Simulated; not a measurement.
```json
{"subject": "NaNbO3 (Lueshite): band gap by G0W0 on HSE06", "lattice_ang": [[2.7428, 1.5836, 4.5767], [-2.7428, 1.5836, 4.5767], [0.0, -3.1671, 4.5767]], "atoms": [["Na", 0.002, 0.002, 0.002], ["Na", 0.502, 0.502, 0.502], ["Nb", 0.7395, 0.7395, 0.7395], ["Nb", 0.2395, 0.2395, 0.2395], ["O", 0.9706, 0.4125, 0.5405], ["O", 0.4125, 0.5405, 0.9706], ["O", 0.5405, 0.9706, 0.4125], ["O", 0.9125, 0.4706, 0.0405], ["O", 0.0405, 0.9125, 0.4706], ["O", 0.4706, 0.0405, 0.9125]], "method": "G0W0 on HSE06, plane waves, PAW (and 1 further level or step)", "program": "unnamed code", "settings_of_one_run": "cutoff 420 eV, 4×4×4 k-mesh, default PAW, empty bands 654, screening cutoff 180 eV, screening contour deformation, QP bands (v3, c3)", "cost": "2 runs, 3.3 min in all on 1 × NVIDIA H100 80GB HBM3 (shared by 6 runs) with 3 threads of AMD EPYC 7R13 (Zen 3), shared host (the runs of this entry)", "notes": "In doubt: masses and optical values from hybrid runs of this build are listed as unsure (in some of the runs), which bears on the screening that GW takes from such a start. Geometry: measured cell, ions relaxed with LDA. Limits: no spin-orbit coupling. Two runs of this series at another level, not shown as steps, test spin-orbit coupling. LDA+SOC against LDA: 2.695 − 2.723 = −0.028 eV. Mesh, set of files and cutoff are the same, but the valence top lies at another k point, so this need not be the shift of one pair of states. The spin-orbit run sees mesh and listed points alone, so its gap is an upper bound: the coupling can move an edge off these points, the more so as this crystal has no centre of inversion, and the change over the zone, its sign included where it is small, is not known.", "results": {"hse06_gap_over_mesh_and_listed_points": "4.150 eV, direct, at k = Γ", "g0w0_hse06_gap_over_12_of_13_irreducible_mesh_points": "4.706 eV, direct, at k = Γ", "gw_settings": "4×4×4 mesh, 654 empty bands, screening to 180 eV", "known_limits": "finite bands, screening cutoff and k mesh; no spin-orbit coupling in G0W0"}}
```

[Paths, hosts, dates, memory and timing lines, banners, echoed tables and standing remarks are left out of the program output.]

[Logs are printed without paths, hosts, clocks, repeated set-up lines and the standing remarks that a program may print on its own settings, such as how far it seeks lower states.]

[Runs of the session that timed out or met a known fault of the program may be left out.]

[Cells called generated may have been cut or substituted from an entry of the Crystallography Open Database or the Materials Project.]

[Hosts, paths, dates, database ids (printed as entryN), source tags and the programs' standing remarks are cut or masked in the printed files.]
